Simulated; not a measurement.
The system is Mn3Pd, space group Pm-3m.

Symmetry: Pm-3m, No. 221, cubic system. The conventional cell has a = 3.903 Å, b = 3.903 Å, c = 3.903 Å, α = 90.00°, β = 90.00°, γ = 90.00°. Nearest to Mn lie 4 Pd at 2.76 Å and 8 Mn at 2.76 Å. Nearest to Mn lie 8 Mn at 2.76 Å and 4 Pd at 2.76 Å. Nearest to Pd lie 12 Mn at 2.76 Å. Relaxed from a cell built as: invented: Ni3Pt (Pm-3m) with Pd for Pt, Mn for Ni. Farther neighbours are not listed.

```
Mn Pd
1.0
     3.90280    0.00000    0.00000
     0.00000    7.80559    0.00000
     0.00000    3.90280    3.90280
Mn Pd
6 2
Direct
  0.50000 0.75000 0.50000
  0.50000 0.25000 0.50000
  0.00000 0.00000 0.50000
  0.00000 0.50000 0.50000
  0.50000 0.25000 0.00000
  0.50000 0.75000 0.00000
  0.00000 0.00000 0.00000
  0.00000 0.50000 0.00000
```

Level of theory: PBE; plane-wave spin-polarised DFT, collinear, default PAW files, self-consistent single point. Run with cutoff 420 eV, 12×6×12 k-mesh, Fermi-Dirac occupations, smearing width 0.1 eV, initial order antiferro q=(0,1/2,1/2) +-+-+-, supercell matrix ([1, 0, 0], [0, 2, 0], [0, 1, 1]), start orbitals atoms, starting moments 3.5 -3.5 3.5 -3.5 3.5 -3.5 0 0 μB. Functional: PBE. The compound is invented; its stability against other structures was not tested.

In doubt: warnings of the run leave room for a lower electronic state, so energies may not be the lowest and differences between runs may mislead.

Q: Give the site moment at this level of theory.

Opposed moments of equal size cancel, so the cell has no net moment. Symmetry leaves 3 kinds of site among the 8 atoms, and equivalent atoms carry values of equal size. Of the site moment by atom, the largest in size is 3.45 μB, on Mn3.

Site moment by atom:

| atom | site moment (μB) |
| --- | --- |
| Mn1 | 3.45 |
| Mn2 | -3.45 |
| Mn3 | 3.45 |
| Mn4 | -3.45 |
| Mn5 | 3.45 |
| Mn6 | -3.45 |
| Pd7 | -0.03 |
| Pd8 | 0.03 |

Run time: 3.6 min on 2 threads of Arm Neoverse V1, shared host (SCF, PBE, spin-polarised, Mn3Pd, 8 atoms, k-mesh 12×6×12, cutoff 420 eV).

[Logs and program files are shortened in this print: banners, set-up blocks, solver, clock and traceback lines can be left out without a mark of their own.]

[Logs are printed without paths, hosts, clocks, repeated set-up lines and the standing remarks that a program may print on its own settings, such as how far it seeks lower states.]

[Hosts, paths, dates, database ids (printed as entryN), source tags and the programs' standing remarks are cut or masked in the printed files.]

[Where a cell is said to come from a database of computed structures, the database is the Materials Project.]
